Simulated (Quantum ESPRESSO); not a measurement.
# LaSi2Ru3: parallel and opposed starts, part 2 of 2

Does LaSi2Ru3 prefer parallel or opposed moments, or none?

Quantum ESPRESSO 7.5; PBE; plane waves with GBRV 1.5 PBE potentials, no spin-orbit coupling.

So far: The starting structure; Run 1 (ferro ++++++).

### Step 3. Start 2: antiferro +++−−−

pw.in reads:

```
&CONTROL
  calculation = 'scf'
  prefix = 'pwscf'
  outdir = './tmp'
  pseudo_dir = './pseudo'
  disk_io = 'nowf'
/
&SYSTEM
  ibrav = 0
  celldm(1) = 8
  nat = 12
  ntyp = 4
  ecutwfc = 40
  ecutrho = 280
  nbnd = 84
  occupations = 'smearing'
  smearing = 'fd'
  degauss = 0.00734986
  nspin = 2
  starting_magnetization(1) = 0
  starting_magnetization(2) = 0
  starting_magnetization(3) = 0.0938
  starting_magnetization(4) = -0.0938
/
&ELECTRONS
  conv_thr = 2.4d-08
  electron_maxstep = 150
  mixing_beta = 0.3
/
ATOMIC_SPECIES
La    138.9055 la_pbe_v1.uspp.F.UPF
Si     28.0850 si_pbe_v1.uspp.F.UPF
Ru1   101.0700 ru_pbe_v1.2.uspp.F.UPF
Ru2   101.0700 ru_pbe_v1.2.uspp.F.UPF
CELL_PARAMETERS alat
   1.3407606854220    0.0000000000000    0.0000000000000
  -0.6703803427110    1.1611328139755    0.0000000000000
   0.0000000000000    0.0000000000000    1.6818562509169
ATOMIC_POSITIONS crystal
La      0.0000000000    0.0000000000    0.0000000000
La      0.0000000000    0.0000000000    0.5000000000
Si      0.3333333333    0.6666666667    0.0000000000
Si      0.6666666667    0.3333333333    0.5000000000
Si      0.6666666667    0.3333333333    0.0000000000
Si      0.3333333333    0.6666666667    0.5000000000
Ru1     0.4800000000    0.9900000000    0.2500000000
Ru1     0.4900000000    0.4800000000    0.7500000000
Ru1     0.0100000000    0.4900000000    0.2500000000
Ru2     0.5200000000    0.0100000000    0.7500000000
Ru2     0.5100000000    0.5200000000    0.2500000000
Ru2     0.9900000000    0.5100000000    0.7500000000
K_POINTS automatic
10 10 6 0 0 0
```

Started as:

```sh
$ OMP_NUM_THREADS=1 mpirun -n 8 pw.x -nk 8 -in pw.in > pw.out
```

The program printed:

```text
[banner, memory and clock lines left out]
Program PWSCF v.7.5 starts

     Message from routine setup:
     using ibrav=0 with symmetry is DISCOURAGED, use correct ibrav instead

     bravais-lattice index     =            0
     lattice parameter (alat)  =       8.0000  a.u.
     unit-cell volume          =    1340.5777 (a.u.)^3
     number of atoms/cell      =           12
     number of atomic types    =            4
     number of electrons       =       134.00
     number of Kohn-Sham states=           84
     kinetic-energy cutoff     =      40.0000  Ry
     charge density cutoff     =     280.0000  Ry
     scf convergence threshold =      2.4E-08
     mixing beta               =       0.3000
     number of iterations used =            8  plain     mixing
     Exchange-correlation= SLA  PW   PBE  PBE
                           (   1   4   3   4   0   0   0)

     celldm(1)=   8.000000  celldm(2)=   0.000000  celldm(3)=   0.000000
     celldm(4)=   0.000000  celldm(5)=   0.000000  celldm(6)=   0.000000

     crystal axes: (cart. coord. in units of alat)
               a(1) = (   1.340761   0.000000   0.000000 )
               a(2) = (  -0.670380   1.161133   0.000000 )
               a(3) = (   0.000000   0.000000   1.681856 )

     reciprocal axes: (cart. coord. in units 2 pi/alat)
               b(1) = (  0.745845  0.430614 -0.000000 )
               b(2) = (  0.000000  0.861228  0.000000 )
               b(3) = (  0.000000 -0.000000  0.594581 )

     PseudoPot. # 1 for La read from file:
     la_pbe_v1.uspp.F.UPF
     Pseudo is Ultrasoft + core correction, Zval = 11.0

     PseudoPot. # 2 for Si read from file:
     si_pbe_v1.uspp.F.UPF
     Pseudo is Ultrasoft + core correction, Zval =  4.0

     PseudoPot. # 3 for Ru read from file:
     ru_pbe_v1.2.uspp.F.UPF
     Pseudo is Ultrasoft + core correction, Zval = 16.0

     PseudoPot. # 4 for Ru read from file:
     ru_pbe_v1.2.uspp.F.UPF
     Pseudo is Ultrasoft + core correction, Zval = 16.0

     atomic species   valence    mass     pseudopotential
     La               11.00   138.90550     La( 1.00)
     Si                4.00    28.08500     Si( 1.00)
     Ru1              16.00   101.07000     Ru( 1.00)
     Ru2              16.00   101.07000     Ru( 1.00)

     Starting magnetic structure
     atomic species   magnetization
     La              0.000
     Si              0.000
     Ru1             0.094
     Ru2            -0.094

      2 Sym. Ops. (no inversion) found ( 1 have fractional translation)

   Cartesian axes

     site n.     atom                  positions (alat units)
         1        La     tau(   1) = (   0.0000000   0.0000000   0.0000000  )
         2        La     tau(   2) = (   0.0000000   0.0000000   0.8409281  )
         3        Si     tau(   3) = (  -0.0000000   0.7740885   0.0000000  )
         4        Si     tau(   4) = (   0.6703803   0.3870443   0.8409281  )
         5        Si     tau(   5) = (   0.6703803   0.3870443   0.0000000  )
         6        Si     tau(   6) = (  -0.0000000   0.7740885   0.8409281  )
         7        Ru1    tau(   7) = (  -0.0201114   1.1495215   0.4204641  )
         8        Ru1    tau(   8) = (   0.3351902   0.5573438   1.2613922  )
         9        Ru1    tau(   9) = (  -0.3150788   0.5689551   0.4204641  )
        10        Ru2    tau(  10) = (   0.6904918   0.0116113   1.2613922  )
        11        Ru2    tau(  11) = (   0.3351902   0.6037891   0.4204641  )
        12        Ru2    tau(  12) = (   0.9854591   0.5921777   1.2613922  )

     number of k points=   208  Fermi-Dirac smearing, width (Ry)=  0.0073

     Number of k-points >= 100: set verbosity='high' to print them.

     Dense  grid:   106139 G-vectors     FFT dimensions: (  60,  60,  72)

     Smooth grid:    45871 G-vectors     FFT dimensions: (  45,  45,  60)

     Generating pointlists ...
     new r_m :   0.3193 (alat units)  2.5545 (a.u.) for type    1
     new r_m :   0.2327 (alat units)  1.8613 (a.u.) for type    2
     new r_m :   0.2327 (alat units)  1.8613 (a.u.) for type    3
     new r_m :   0.2327 (alat units)  1.8613 (a.u.) for type    4

     Initial potential from superposition of free atoms

     starting charge     127.9331, renormalised to     134.0000

     negative rho (up, down):  3.067E-01 3.067E-01
     Starting wfcs are  134 randomized atomic wfcs

     Self-consistent Calculation

     iteration #  1     ecut=    40.00 Ry     beta= 0.30
     Davidson diagonalization with overlap
     ethr =  1.00E-02,  avg # of iterations =  2.0

     negative rho (up, down):  2.891E-01 2.891E-01

     total energy              =   -1406.64825011 Ry
     estimated scf accuracy    <      12.20628463 Ry

     total magnetization       =     0.00 Bohr mag/cell
     absolute magnetization    =     3.49 Bohr mag/cell

     iteration #  2     ecut=    40.00 Ry     beta= 0.30
     Davidson diagonalization with overlap
     ethr =  9.11E-03,  avg # of iterations =  4.4

     negative rho (up, down):  2.878E-01 2.878E-01

     total energy              =   -1409.38348058 Ry
     estimated scf accuracy    <       2.80905187 Ry

     total magnetization       =    -0.00 Bohr mag/cell
     absolute magnetization    =     2.23 Bohr mag/cell

     [... further iterations left out ...]

     iteration # 25     ecut=    40.00 Ry     beta= 0.30
     Davidson diagonalization with overlap
     ethr =  1.09E-10,  avg # of iterations =  2.6

     negative rho (up, down):  2.800E-01 2.800E-01

     total energy              =   -1409.62579725 Ry
     estimated scf accuracy    <       0.00000005 Ry

     total magnetization       =    -0.00 Bohr mag/cell
     absolute magnetization    =     0.01 Bohr mag/cell

     iteration # 26     ecut=    40.00 Ry     beta= 0.30
     Davidson diagonalization with overlap
     ethr =  3.63E-11,  avg # of iterations =  4.5

     negative rho (up, down):  2.800E-01 2.800E-01

     Magnetic moment per site  (integrated on atomic sphere of radius R)
     atom   1 (R=0.319)  charge=  8.6484  magn=  0.0000
     atom   2 (R=0.319)  charge=  8.6484  magn=  0.0000
     atom   3 (R=0.233)  charge=  2.0011  magn=  0.0000
     atom   4 (R=0.233)  charge=  2.0011  magn= -0.0000
     atom   5 (R=0.233)  charge=  2.0011  magn= -0.0000
     atom   6 (R=0.233)  charge=  2.0011  magn=  0.0000
     atom   7 (R=0.233)  charge= 13.1642  magn=  0.0001
     atom   8 (R=0.233)  charge= 13.1642  magn= -0.0005
     atom   9 (R=0.233)  charge= 13.1643  magn=  0.0001
     atom  10 (R=0.233)  charge= 13.1643  magn= -0.0002
     atom  11 (R=0.233)  charge= 13.1642  magn=  0.0005
     atom  12 (R=0.233)  charge= 13.1642  magn= -0.0002

     End of self-consistent calculation

     Number of k-points >= 100: set verbosity='high' to print the bands.

     the Fermi energy is    16.4818 ev

!    total energy              =   -1409.62579731 Ry
     estimated scf accuracy    <       0.00000002 Ry
     smearing contrib. (-TS)   =      -0.02355848 Ry
     internal energy E=F+TS    =   -1409.60223883 Ry

     The total energy is F=E-TS. E is the sum of the following terms:
     one-electron contribution =    -447.33193135 Ry
     hartree contribution      =     300.09673226 Ry
     xc contribution           =    -272.57021185 Ry
     ewald contribution        =    -989.79682790 Ry

     total magnetization       =    -0.00 Bohr mag/cell
     absolute magnetization    =     0.00 Bohr mag/cell

     convergence has been achieved in  26 iterations
```

The job ended after 17 min (8 MPI ranks of Intel Xeon 6975P-C (Granite Rapids), shared host; peak memory 5.2 GiB).

Spin moment in the atom's sphere by atom:

| atom | spin moment in the atom's sphere (μB) |
| --- | --- |
| La1 | 0.0000 |
| La2 | 0.0000 |
| Si3 | 0.0000 |
| Si4 | 0.0000 |
| Si5 | 0.0000 |
| Si6 | 0.0000 |
| Ru7 | 0.0001 |
| Ru8 | -0.0005 |
| Ru9 | 0.0001 |
| Ru10 | -0.0002 |
| Ru11 | 0.0005 |
| Ru12 | -0.0002 |

Read from the output:

```
smearing term TS       : 0.3205 eV
magnetization          : 0 μB
absolute magnetization : 0 μB
final state            : non-magnetic
```

Valence density in the ac plane at fractional y = 0.000, with atoms of La and Ru within 0.2 Å of it. It is the smooth field of the valence electrons, not physical close to the nuclei.

Ten steps, logarithmic in the rise over the least value, from '0' (-1.5 e/Å³) to '9' (7.8 e/Å³), each cell a mean:
```
6776666666666677
7766666666666677
7666666787666666
6666667999766666
6666668909866666
6666668999866666
6666667898766666
7766666676666677
7776666666666677
4776666666666776
6776666666666677
7776666666666677
7666667777666666
6666678998766666
6666679889766666
6666679999766666
6666667887666666
7766666666666677
7776666666666677
4776666666666776
```
Columns run along a (5.7 Å), rows up along c (7.1 Å). Atoms in or near the plane, at fractional coordinates: La at (0.00, 0.00), La at (0.00, 0.50), Ru at (0.48, 0.25), Ru at (0.52, 0.75).

### Step 4. Start 3: no spin polarisation

pw.in reads:

```
&CONTROL
  calculation = 'scf'
  prefix = 'pwscf'
  outdir = './tmp'
  pseudo_dir = './pseudo'
  disk_io = 'nowf'
/
&SYSTEM
  ibrav = 0
  celldm(1) = 8
  nat = 12
  ntyp = 3
  ecutwfc = 40
  ecutrho = 280
  nbnd = 84
  occupations = 'smearing'
  smearing = 'fd'
  degauss = 0.00734986
/
&ELECTRONS
  conv_thr = 2.4d-08
  electron_maxstep = 150
  mixing_beta = 0.3
/
ATOMIC_SPECIES
La    138.9055 la_pbe_v1.uspp.F.UPF
Si     28.0850 si_pbe_v1.uspp.F.UPF
Ru    101.0700 ru_pbe_v1.2.uspp.F.UPF
CELL_PARAMETERS alat
   1.3407606854220    0.0000000000000    0.0000000000000
  -0.6703803427110    1.1611328139755    0.0000000000000
   0.0000000000000    0.0000000000000    1.6818562509169
ATOMIC_POSITIONS crystal
La      0.0000000000    0.0000000000    0.0000000000
La      0.0000000000    0.0000000000    0.5000000000
Si      0.3333333333    0.6666666667    0.0000000000
Si      0.6666666667    0.3333333333    0.5000000000
Si      0.6666666667    0.3333333333    0.0000000000
Si      0.3333333333    0.6666666667    0.5000000000
Ru      0.4800000000    0.9900000000    0.2500000000
Ru      0.4900000000    0.4800000000    0.7500000000
Ru      0.0100000000    0.4900000000    0.2500000000
Ru      0.5200000000    0.0100000000    0.7500000000
Ru      0.5100000000    0.5200000000    0.2500000000
Ru      0.9900000000    0.5100000000    0.7500000000
K_POINTS automatic
10 10 6 0 0 0
```

The program printed:

```text
     [... lines left out ...]
Program PWSCF v.7.5 starts
     [... lines left out ...]
     number of atoms/cell      =           12
     [... lines left out ...]
     number of electrons       =       134.00
     number of Kohn-Sham states=           84
     kinetic-energy cutoff     =      40.0000  Ry
     charge density cutoff     =     280.0000  Ry
     scf convergence threshold =      2.4E-08
     [... lines left out ...]
     12 Sym. Ops., with inversion, found ( 6 have fractional translation)
     [... lines left out ...]
     number of k points=    72  Fermi-Dirac smearing, width (Ry)=  0.0073
     [... lines left out ...]
     iteration # 15     ecut=    40.00 Ry     beta= 0.30
     [... lines left out ...]
     the Fermi energy is    16.4819 ev
!    total energy              =   -1409.62581138 Ry
     estimated scf accuracy    <       0.00000001 Ry
     smearing contrib. (-TS)   =      -0.02355924 Ry
     [... lines left out ...]
     convergence has been achieved in  15 iterations
```

Elapsed: 2.2 min, on 8 MPI ranks; peak memory 2.5 GiB.

This step gave:

```
smearing term TS : 0.3205 eV
final state      : non-magnetic (no spin polarisation)
```

### Step 5. Ranking

An order is kept where moments of 0.15 μB or more survive with the typed signs; meshes match where a doubled cell samples the same k points as the first cell.

Orders:

| start | final state | typed order kept | energy over the lowest (meV a seeded atom) | largest site moment (μB) | net moment (μB a cell of the first run) | mesh matched | CPU time (s) |
| --- | --- | --- | --- | --- | --- | --- | --- |
| ferro ++++++ | non-magnetic | no | 0.03188 | 0 | 0.001573 | yes | 2390 |
| antiferro +++--- | non-magnetic | no | 0.03189 | 5.40e-4 | 0 | yes | 8212 |
| no spin polarisation | non-magnetic | - | 0 | 0 | 0 | yes | 1049 |

### Step 6. Summary of results

```
lowest state found  : non-magnetic (from ferro ++++++, antiferro +++--- and no spin polarisation)
largest site moment : 0 μB
```

The lowest state carries no moment, and no start kept one. This is the lowest of 3 collinear or spinless starts, no proof of the ground state. Energies are free energies at an electronic temperature of 1160 K, which lowers moments and differences where the moments are itinerant.

[Logs and program files are shortened in this print: banners, set-up blocks, solver, clock and traceback lines can be left out without a mark of their own.]

[Logs are printed without paths, hosts, clocks, repeated set-up lines and the standing remarks that a program may print on its own settings, such as how far it seeks lower states.]

[Hosts, paths, dates, database ids (printed as entryN), source tags and the programs' standing remarks are cut or masked in the printed files.]

[Where a cell is said to come from a database of computed structures, the database is the Materials Project.]
